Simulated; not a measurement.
## Charge state +2 of Hf_Zn in ZnO (P6_3mc)

Aim: the structure, spin and electronic states of Hf_Zn in ZnO (P6_3mc) with charge +2. The model is a cell of 72 host atoms with 1 Zn taken out and 1 Hf put in.

Main program and level: unnamed code; plane-wave PAW DFT, r2SCAN; relaxation and single points of a defect supercell at fixed charge in a uniform background.

## 1. The structure

The cell holds 72 atoms: 35 Zn, 36 O and 1 Hf. Its edges and angles: a = 9.705 Å, b = 9.705 Å, c = 10.424 Å, α = 90.0°, β = 90.0°, γ = 120.0°. It derives from ZnO (space group P6_3mc). Nearest the centre at fractional (0.444, 0.556, 0.500): Hf38 at 0.00 Å, O11 at 1.97 Å, O43 at 1.97 Å, O35 at 1.97 Å, O40 at 1.98 Å, Zn9 at 3.21 Å, Zn41 at 3.21 Å, Zn13 at 3.21 Å. The cell carries charge +2.

As a file:

```xyz
72
Lattice="9.7047 0.0000 0.0000 -4.8523 8.4045 0.0000 0.0000 0.0000 10.4244" Properties=species:S:1:pos:R:3 pbc="T T T"
Zn    1.6174    0.9338    2.6083
Zn    0.0000    1.8677    0.0022
O     1.6174    0.9338    4.5862
O     0.0000    1.8677    1.9801
Zn    1.6174    0.9338    7.8205
Zn    0.0000    1.8677    5.2144
O     1.6174    0.9338    9.7984
O     0.0000    1.8677    7.1923
Zn    0.0000    3.7353    2.6083
Zn   -1.6174    4.6692    0.0022
O     0.0000    3.7353    4.5862
O    -1.6174    4.6692    1.9801
Zn    0.0000    3.7353    7.8205
Zn   -1.6174    4.6692    5.2144
O     0.0000    3.7353    9.7984
O    -1.6174    4.6692    7.1923
Zn   -1.6174    6.5368    2.6083
Zn   -3.2349    7.4707    0.0022
O    -1.6174    6.5368    4.5862
O    -3.2349    7.4707    1.9801
Zn   -1.6174    6.5368    7.8205
Zn   -3.2349    7.4707    5.2144
O    -1.6174    6.5368    9.7984
O    -3.2349    7.4707    7.1923
Zn    4.8523    0.9338    2.6083
Zn    3.2349    1.8677    0.0022
O     4.8523    0.9338    4.5862
O     3.2349    1.8677    1.9801
Zn    4.8523    0.9338    7.8205
Zn    3.2349    1.8677    5.2144
O     4.8523    0.9338    9.7984
O     3.2349    1.8677    7.1923
Zn    3.2349    3.7353    2.6083
Zn    1.6174    4.6692    0.0022
O     3.2349    3.7353    4.5862
O     1.6174    4.6692    1.9801
Zn    3.2349    3.7353    7.8205
Hf    1.6174    4.6692    5.2144
O     3.2349    3.7353    9.7984
O     1.6174    4.6692    7.1923
Zn    1.6174    6.5368    2.6083
Zn    0.0000    7.4707    0.0022
O     1.6174    6.5368    4.5862
O     0.0000    7.4707    1.9801
Zn    1.6174    6.5368    7.8205
Zn    0.0000    7.4707    5.2144
O     1.6174    6.5368    9.7984
O     0.0000    7.4707    7.1923
Zn    8.0872    0.9338    2.6083
Zn    6.4698    1.8677    0.0022
O     8.0872    0.9338    4.5862
O     6.4698    1.8677    1.9801
Zn    8.0872    0.9338    7.8205
Zn    6.4698    1.8677    5.2144
O     8.0872    0.9338    9.7984
O     6.4698    1.8677    7.1923
Zn    6.4698    3.7353    2.6083
Zn    4.8523    4.6692    0.0022
O     6.4698    3.7353    4.5862
O     4.8523    4.6692    1.9801
Zn    6.4698    3.7353    7.8205
Zn    4.8523    4.6692    5.2144
O     6.4698    3.7353    9.7984
O     4.8523    4.6692    7.1923
Zn    4.8523    6.5368    2.6083
Zn    3.2349    7.4707    0.0022
O     4.8523    6.5368    4.5862
O     3.2349    7.4707    1.9801
Zn    4.8523    6.5368    7.8205
Zn    3.2349    7.4707    5.2144
O     4.8523    6.5368    9.7984
O     3.2349    7.4707    7.1923
```

The host's dielectric constants go in as inputs: (5.30, 5.30, 5.34) for the electrons alone, (10.07, 10.07, 10.93) with the ions, from a response run on this crystal (DFPT, PBEsol) at that run's own cell.

The cell's shortest repeat is 9.7 Å.

## 2. Relaxation, r2SCAN

Random displacements of about 0.05 Å break the site symmetry at the start, so that the relaxation can reach a distorted minimum if there is one. Forces are taken at one point at (¼, ¼, ¼). The cell holds 2 electrons fewer than the neutral one, with a uniform background that keeps it neutral on the whole.

qp2.relax/input.yaml reads:

```yaml
crystal:
  lattice:
    - [3.23489549, 0.0, 0.0]
    - [-1.61744775, 2.80150168, 0.0]
    - [0.0, 0.0, 5.2122085]
  atoms:
    - { symbol: Zn, position: [0.66666667, 0.33333333, 0.50041752] }
    - { symbol: Zn, position: [0.33333333, 0.66666667, 0.00041752] }
    - { symbol: O, position: [0.66666667, 0.33333333, 0.87989248] }
    - { symbol: O, position: [0.33333333, 0.66666667, 0.37989248] }
  supercell: [3, 3, 2]
  defects: [{ substitution: { at: 37, symbol: Hf } }]
total_charge: 2
basis:
  ecutwfc: 500
  xc_grid: 2
hamiltonian:
  xc: r2scan
  pseudopotentials: { kind: paw, paw: { folder: soft_1 } }
kpoints:
  mp_grid: { grid: [1, 1, 1], shift: [0.25, 0.25, 0.25] }
scf:
  occupations: { method: fixed }
  max_iter: 60
output:
  forces: true
  charged_corrections: { epsilon: [5.3, 5.3, 5.34], static_epsilon: [10.07, 10.07, 10.93] }
relax:
  f_tol: 0.02
  max_steps: 80
  random_displacement: { amplitude: 0.05, seed: 8321 }
checkpoint:
  write: "../qp2.relax.run"
  compress: false
  write_wavefunctions: true
  write_every: 100000
```

Started as:

```bash
$ dft run input.yaml --threads 4 --pin off --max-ram 15073MiB --backend cpu --events-out ev --progress --plain --runs-dir out
```

Numbers of over 12 decimals in the logs are rounded to 6 here.

The log of the run:

```text
[... repeated set-up lines and file paths are left out, and long positions are rounded to six places ...]
Engine: dft, aarch64-unknown-linux-gnu
Pseudopotentials: kind: paw
Pseudopotential: Zn, paw, valence charge 12, recommended cutoff 500 eV (meta_gga), soft_1/Zn.paw
Pseudopotential: O, paw, valence charge 6, recommended cutoff 500 eV (meta_gga), soft_1/O.paw
Pseudopotential: Hf, paw, valence charge 26, recommended cutoff 500 eV (meta_gga), soft_1/Hf.paw
Functional definition: r2SCAN
  parameter k0 = 0.174
  parameter k1 = 0.065
  parameter a1 = 4.9479
  exchange = r2scan_x(k0 = k0, k1 = k1, a1 = a1)
  correlation = r2scan_c
Crystal: 72 atoms, lattice volume = 850.248 Å³
Basis set: ecut = 500 eV, 21561 PW (Γ), exchange–correlation on 144×144×160 points (8 copies of the dense FFT grid, shifted against one another)
Bands: 402, of which v1, the nominal top of the filled ones, is band 330 counted from 1 (329 counted from 0)
Symmetry: 1 space group operations
k-points: 1
Non-local potential: Zn, projectors of the file, l = 0: 2, l = 1: 2, l = 2: 3, l = 3: 1
Non-local potential: O, projectors of the file, l = 0: 2, l = 1: 2, l = 2: 1
Non-local potential: Hf, projectors of the file, l = 0: 3, l = 1: 2, l = 2: 2, l = 3: 3
PAW form: soft (Blöchl's): semilocal exchange-correlation on the pseudo side does not see the compensation charge
PAW frozen core: Zn, regenerated for the run's functional (the file was generated under x = pbe(κ = 0.804, μ = 0.219515), c = pbe(β = 0.066725))
PAW frozen core: O, regenerated for the run's functional (the file was generated under x = pbe(κ = 0.804, μ = 0.219515), c = pbe(β = 0.066725))
PAW frozen core: Hf, regenerated for the run's functional (the file was generated under x = pbe(κ = 0.804, μ = 0.219515), c = pbe(β = 0.066725))
PAW one-centre angular grid: Zn, 590 points (default); XC on 160 Gauss nodes
PAW one-centre angular grid: O, 302 points (default); XC on 160 Gauss nodes
PAW one-centre angular grid: Hf, 974 points (default); XC on 224 Gauss nodes
Initial density: superposition of atomic densities (chi_scale 0.1, normalization cell, long waves kept (reshape's long-wave potential 0.40 eV rms))
Initial wavefunctions: pseudopotential atomic-orbital guess
Functional: x = r2scan, c = r2scan; τ floored in thin density (d = 2e-4 eV/Å³)
SCF iter   1: F=—  HF=-152672.819807 eV  |F-HF|=—  |Δ(HF+E_count)|=         —  Δρ=1.36e-1  dr2=9.81e1  dr2_τ=2.17e0  ethr=3.10e-3  ⟨swp⟩=4.0  Hψ=1444  notcnv=0  defer=70
preconditioner: auto → Resta (q_TF=auto, 2.616 Å⁻¹)  ε∞=5.9  [insulator: Δε(μ)=0.748 eV  Ē_g=14.752 eV  n_scr=242 (ndim 8)  ℏωp=32.5 eV  f_vac=0.000  ε∞_Penn≈5.9]
SCF iter   2: F=—  HF=-152647.127241 eV  |F-HF|=—  |Δ(HF+E_count)|=    2.57e1  Δρ=3.49e-2  dr2=9.82e0  dr2_τ=8.49e-1  ethr=3.10e-3  ⟨swp⟩=3.0  Hψ=782  notcnv=0  defer=69
SCF iter   3: F=—  HF=-152645.506371 eV  |F-HF|=—  |Δ(HF+E_count)|=    1.62e0  Δρ=2.36e-2  dr2=4.11e0  dr2_τ=1.23e-1  ethr=1.49e-3  ⟨swp⟩=2.0  Hψ=773  notcnv=0  defer=65
SCF iter   4: F=—  HF=-152645.358574 eV  |F-HF|=—  |Δ(HF+E_count)|=   1.48e-1  Δρ=8.47e-3  dr2=3.41e-1  dr2_τ=2.19e-2  ethr=6.23e-4  ⟨swp⟩=3.0  Hψ=680  notcnv=0  defer=70
SCF iter   5: F=—  HF=-152645.676204 eV  |F-HF|=—  |Δ(HF+E_count)|=   3.18e-1  Δρ=5.00e-3  dr2=1.32e-1  dr2_τ=5.39e-3  ethr=5.17e-5  ⟨swp⟩=3.0  Hψ=779  notcnv=0  defer=70
SCF iter   6: F=—  HF=-152645.614648 eV  |F-HF|=—  |Δ(HF+E_count)|=   6.16e-2  Δρ=1.56e-3  dr2=1.34e-2  dr2_τ=2.35e-3  ethr=2.00e-5  ⟨swp⟩=3.0  Hψ=960  notcnv=0  defer=70
SCF iter   7: F=—  HF=-152645.615690 eV  |F-HF|=—  |Δ(HF+E_count)|=   1.04e-3  Δρ=5.93e-4  dr2=1.76e-3  dr2_τ=2.04e-4  ethr=2.02e-6  ⟨swp⟩=2.0  Hψ=668  notcnv=0  defer=70
SCF iter   8: F=—  HF=-152645.618015 eV  |F-HF|=—  |Δ(HF+E_count)|=   2.33e-3  Δρ=3.80e-4  dr2=8.98e-4  dr2_τ=5.24e-5  ethr=2.66e-7  ⟨swp⟩=2.0  Hψ=734  notcnv=0  defer=70
SCF iter   9: F=—  HF=-152645.618071 eV  |F-HF|=—  |Δ(HF+E_count)|=   5.61e-5  Δρ=7.96e-5  dr2=3.27e-5  dr2_τ=2.18e-6  ethr=1.36e-7  ⟨swp⟩=2.0  Hψ=651  notcnv=0  defer=70
SCF iter  10: F=—  HF=-152645.618078 eV  |F-HF|=—  |Δ(HF+E_count)|=   6.21e-6  Δρ=5.14e-5  dr2=1.40e-5  dr2_τ=9.14e-7  ethr=1.52e-9  ⟨swp⟩=4.0  Hψ=1396  notcnv=0
SCF iter  11: F=-152645.618072 eV  HF=-152645.618073 eV  |F-HF|=1.39e-6  |Δ(HF+E_count)|=   4.25e-6  Δρ=1.54e-5  dr2=1.24e-6  dr2_τ=8.74e-8  ethr=1.52e-9  ⟨swp⟩=4.0  Hψ=1348  notcnv=0
SCF 1 converged in 11 iterations: F = -152645.618072 eV  dr2 = 1.24e-6
  greatest PAW one-centre occupation: 0.999 electrons in one spin orbital (limit 2), on the Hf atom at site 37 (counted from 0), in its partial waves of l = 3
relax step   1: F+E_penalty+E_count = -152645.61807197 eV  Δ(F+E_penalty+E_count) = +0.000e0 eV  max|allowed force component| = 2.178e0 eV/Å  Δτ_max = 0.0000 Å  (11 SCF iters, dr2 threshold 1.00e-5 eV, accepted)
[... the SCF cycles and remarks between the steps are left out from here to the last step ...]
relax step   2: F+E_penalty+E_count = -152646.94728979 eV  Δ(F+E_penalty+E_count) = -1.329e0 eV  max|allowed force component| = 1.195e0 eV/Å  Δτ_max = 0.0796 Å  (6 SCF iters, dr2 threshold 1.00e-4 eV, accepted)
relax step   3: F+E_penalty+E_count = -152647.73450280 eV  Δ(F+E_penalty+E_count) = -7.872e-1 eV  max|allowed force component| = 2.183e-1 eV/Å  Δτ_max = 0.0851 Å  (7 SCF iters, dr2 threshold 8.93e-5 eV, accepted)
relax step   4: F+E_penalty+E_count = -152647.76637207 eV  Δ(F+E_penalty+E_count) = -3.187e-2 eV  max|allowed force component| = 4.986e-2 eV/Å  Δτ_max = 0.0230 Å  (7 SCF iters, dr2 threshold 2.98e-6 eV, accepted)
relax step   5: F+E_penalty+E_count = -152647.76738918 eV  Δ(F+E_penalty+E_count) = -1.017e-3 eV  max|allowed force component| = 2.441e-2 eV/Å  Δτ_max = 0.0125 Å  (8 SCF iters, accepted)
relax step   6: F+E_penalty+E_count = -152647.76692982 eV  Δ(F+E_penalty+E_count) = +4.594e-4 eV  max|allowed force component| = 4.843e-2 eV/Å  Δτ_max = 0.0087 Å  (8 SCF iters, rejected (line search))
SCF iter   1: F=—  HF=-152647.765665 eV  |F-HF|=—  |Δ(HF+E_count)|=         —  Δρ=6.19e-4  dr2=1.79e-3  dr2_τ=6.51e-3  ethr=3.08e-6  ⟨swp⟩=5.0  Hψ=915  notcnv=0  defer=70
SCF iter   2: F=—  HF=-152647.766847 eV  |F-HF|=—  |Δ(HF+E_count)|=   1.18e-3  Δρ=3.04e-4  dr2=3.49e-4  dr2_τ=1.66e-5  ethr=2.71e-7  ⟨swp⟩=2.0  Hψ=772  notcnv=0  defer=70
SCF iter   3: F=—  HF=-152647.766830 eV  |F-HF|=—  |Δ(HF+E_count)|=   1.74e-5  Δρ=9.19e-5  dr2=4.15e-5  dr2_τ=4.95e-6  ethr=5.28e-8  ⟨swp⟩=2.0  Hψ=635  notcnv=0  defer=68
SCF iter   4: F=—  HF=-152647.767536 eV  |F-HF|=—  |Δ(HF+E_count)|=   7.06e-4  Δρ=3.75e-5  dr2=7.04e-6  dr2_τ=8.28e-7  ethr=6.29e-9  ⟨swp⟩=2.0  Hψ=664  notcnv=0  defer=68
SCF iter   5: F=—  HF=-152647.767536 eV  |F-HF|=—  |Δ(HF+E_count)|=   8.57e-8  Δρ=1.07e-5  dr2=1.02e-6  dr2_τ=5.44e-8  ethr=1.07e-9  ⟨swp⟩=2.0  Hψ=664  notcnv=0  defer=68
SCF iter   6: F=—  HF=-152647.767536 eV  |F-HF|=—  |Δ(HF+E_count)|=   1.62e-7  Δρ=5.16e-6  dr2=3.63e-7  dr2_τ=8.77e-9  ethr=1.54e-10  ⟨swp⟩=2.0  Hψ=640  notcnv=0  defer=68
SCF iter   7: F=—  HF=-152647.767536 eV  |F-HF|=—  |Δ(HF+E_count)|=   3.47e-8  Δρ=2.73e-6  dr2=1.05e-7  dr2_τ=3.47e-9  ethr=5.50e-11  ⟨swp⟩=2.0  Hψ=658  notcnv=0  defer=68
SCF iter   8: F=-152647.767536 eV  HF=-152647.767536 eV  |F-HF|=1.39e-8  |Δ(HF+E_count)|=   1.15e-8  Δρ=1.70e-6  dr2=2.08e-8  dr2_τ=1.86e-9  ethr=1.52e-11  ⟨swp⟩=4.0  Hψ=1129  notcnv=0
SCF 7 converged in 8 iterations: F = -152647.767536 eV  dr2 = 2.08e-8
relax step   7: F+E_penalty+E_count = -152647.76753559 eV  Δ(F+E_penalty+E_count) = -1.464e-4 eV  max|allowed force component| = 7.513e-3 eV/Å  Δτ_max = 0.0043 Å  (8 SCF iters, accepted)
NSCF: frozen V_eff on 1 k-points
the band table was solved once a step of the walk had ended and its energy, with any forces and stress, was formed, with the checks that follow a solve (1528 applications of the Hamiltonian). They found nothing against the state; [...]
iter 1 solved again at ethr=3.18e-12 eV; its pass at ethr=3.10e-3 eV (dr2=2.10e-8 eV) is discarded
SCF iter   1: F=—  HF=-152647.767536 eV  |F-HF|=—  |Δ(HF+E_count)|=         —  Δρ=1.70e-6  dr2=2.08e-8  dr2_τ=1.87e-9  ethr=3.18e-12  ⟨swp⟩=2.0  Hψ=1419  notcnv=0
SCF iter   2: F=-152647.767536 eV  HF=-152647.767536 eV  |F-HF|=1.31e-9  |Δ(HF+E_count)|=   3.29e-9  Δρ=5.09e-7  dr2=3.66e-9  dr2_τ=3.91e-10  ethr=3.15e-12  ⟨swp⟩=3.0  Hψ=1066  notcnv=0
SCF 8 converged in 2 iterations: F = -152647.767536 eV  dr2 = 3.66e-9
NSCF: frozen V_eff on 1 k-points
the band table was solved once a step of the walk had ended and its energy, with any forces and stress, was formed, with the checks that follow a solve (1132 applications of the Hamiltonian). They found nothing against the state; [...]
SCF converged after 2 iterations
Free energy (F): -152647.767536 eV
Harris-Foulkes:  -152647.767536 eV  (|F-HF|=1.31e-9)
Internal energy: -152647.767536 eV  (E = F + TS)
E sigma→0 (E₀):  -152647.767536 eV
Fermi energy:    7.090528 eV
--- Per-component energies (eV) ---
  E_band       = 726.940911
  E_kinetic    = 11581.725999
  E_local      = -85638.761975  (includes V_loc(G=0)·N_el)
  E_nonlocal   = 31026.323481
  E_hartree    = 33098.976998
  E_xc         = -5212.495484
  E_vxc        = -5694.389674  (∫ρ·V_xc dr)
  E_paw        = -80801.304331  (= ΣΔE_a)
  E_vpaw       = -17079.179664  (= ΣTr[D̂ρ^β])
  E_aug_tail   = 0.011741  (compensation charges beyond the density's cutoff)
  E_vtau       = 333.256832  (kinetic-family band-sum trace: ∫τ·v_τ [+ j·A + Jᵃ·Aᵃ] dr)
  E_ewald      = -56695.024048
  E_core_change = -7.219917  (= ΣΔE_core)
  E_smearing   = -0.000000  (= −TS)
  E_closure    = 0.000000  (closes the sum)
  E_deformation_potential = 29.047433  (in the stress; not in F)
  Σ components = -152647.767536   (vs F -152647.767536, Δ=0.00e0)
--- Forces (eV/Å), atoms counted from 1 ---
  atom   1  Zn     0.00240929    -0.00021874     0.00044650
  atom   2  Zn    -0.00105564     0.00048114     0.00024893
  [... 6 atoms left out ...]
  atom   9  Zn    -0.00004630    -0.00070486    -0.00015138
  [... 1 atom left out ...]
  atom  11  O     -0.00300035     0.00339875    -0.00207741
  [... 1 atom left out ...]
  atom  13  Zn     0.00159446    -0.00031818    -0.00083903
  [... 19 atoms left out ...]
  atom  33  Zn     0.00141492    -0.00094179     0.00060308
  [... 1 atom left out ...]
  atom  35  O      0.00206367    -0.00434734    -0.00127400
  [... 2 atoms left out ...]
  atom  38  Hf     0.00476681    -0.00091545    -0.00171511
  [... 1 atom left out ...]
  atom  40  O     -0.00135136     0.00098574     0.00019601
  atom  41  Zn    -0.00000028     0.00015723     0.00082449
  [... 1 atom left out ...]
  atom  43  O     -0.00750894     0.00146669    -0.00188291
  [... 1 atom left out ...]
  atom  45  Zn     0.00115815    -0.00070496    -0.00022310
  [... 27 atoms left out ...]
  max |Σ_I F_I| component: 1.61e-2 eV/Å
--- Charged-cell corrections in eV (Makov–Payne, q = +2.000 e, ε = [10.070, 10.070, 10.930]) ---
  F (periodic)     = -152647.767536  (uncorrected; the corrections below are reported, never added to it)
  E_corr1          = +0.837245  (monopole, q²α_M/2ε̄L, of the cell on which ε is isotropic)
  F Makov-Payne    = -152646.930291  (F + E_corr1; no measured alignment; for a localised charge, not one spread in a band: unchecked)
  no potential alignment in this run, which stands beside a crystal: run the host's input off dft write-host-input, and read the two finished runs by dft place-levels (neither reads a slab, a wire or a sheet, whose cell leaves a vacuum)
--- Band table (eV) ---
  k-point 0: bands = ["-55.8343", "-24.1016", "-24.0987", "-24.0761", [... 394 left out ...] "17.4166", "17.6821", "17.7890", "17.9130"]
--- Relaxed structure (7 steps of the walk, 6 accepted, 0 SCFs on fresh bases) ---
  F+E_penalty+E_count = -152647.76753559 eV   max|allowed force component| = 7.513e-3 eV/Å
  atoms:
    - { symbol: Zn, position: [0.221385, 0.109079, 0.249205] }
    - { symbol: Zn, position: [0.109502, 0.219284, -2.1701687383385754e-5] }
    [... 6 atoms left out ...]
    - { symbol: Zn, position: [0.214976, 0.440306, 0.240449] }
    [... 1 atom left out ...]
    - { symbol: O, position: [0.221025, 0.443956, 0.440435] }
    [... 1 atom left out ...]
    - { symbol: Zn, position: [0.213987, 0.439736, 0.758292] }
    [... 19 atoms left out ...]
    - { symbol: Zn, position: [0.559206, 0.440094, 0.240267] }
    [... 1 atom left out ...]
    - { symbol: O, position: [0.556191, 0.443275, 0.440367] }
    [... 2 atoms left out ...]
    - { symbol: Hf, position: [0.444457, 0.554973, 0.496413] }
    [... 1 atom left out ...]
    - { symbol: O, position: [0.444392, 0.554990, 0.685699] }
    - { symbol: Zn, position: [0.558977, 0.784292, 0.240442] }
    [... 1 atom left out ...]
    - { symbol: O, position: [0.555476, 0.778410, 0.440448] }
    [... 1 atom left out ...]
    - { symbol: Zn, position: [0.559623, 0.785343, 0.758327] }
    [... 27 atoms left out ...]
```

The job ended after 3.7 min (4 threads of Arm Neoverse V2, shared host; peak memory 2.9 GiB).

Step by step:

```tsv
step	energy less that of the first step (eV)	largest force component (eV/Å)
1	0.0000	2.1777
2	-1.3292	1.1951
3	-2.1164	0.2183
4	-2.1483	0.0499
5	-2.1493	0.0244
6	-2.1489	0.0484
7	-2.1495	0.0075
```

Relaxation step 6 was tried and not accepted.

The atoms that moved most (Å, from the sites as typed, ahead of the random displacement, the mean shift of all atoms taken out):

```tsv
atom	dx	dy	dz	length
O36	0.003	-0.002	0.129	0.129
Zn33	0.057	-0.033	-0.106	0.124
Zn9	-0.050	-0.031	-0.104	0.120
Zn41	0.002	0.058	-0.104	0.119
Zn37	0.064	-0.037	0.083	0.111
Zn45	0.003	0.067	0.082	0.106
Zn13	-0.057	-0.036	0.082	0.106
Zn46	-0.063	0.060	0.019	0.089
```

The largest force component ends at 0.0075 eV/Å, within the tolerance of 0.02 eV/Å. The energy fell by 2.15 eV, counted from the randomly displaced start.

Neighbours of Hf38 at the end:

```tsv
atom	distance (Å)
O11	1.966
O43	1.966
O35	1.967
O40	1.973
O36	3.064
Zn41	3.292
Zn9	3.292
Zn33	3.295
Zn62	3.315
Zn30	3.315
Zn6	3.319
Zn70	3.320
Zn46	3.322
Zn14	3.322
Zn45	3.347
Zn13	3.347
```

[end of part 1 of 2]

[Logs are printed without paths, hosts, clocks, repeated set-up lines and the standing remarks that a program may print on its own settings, such as how far it seeks lower states.]

[Hosts, paths, dates, database ids (printed as entryN), source tags and the programs' standing remarks are cut or masked in the printed files.]

[A defect's name tells the site on which it was built; relaxed atoms can leave that site.]

[For some hosts the program warned that the k-mesh of the response run may be too coarse for force constants and the static dielectric constant; such warnings are not shown here.]
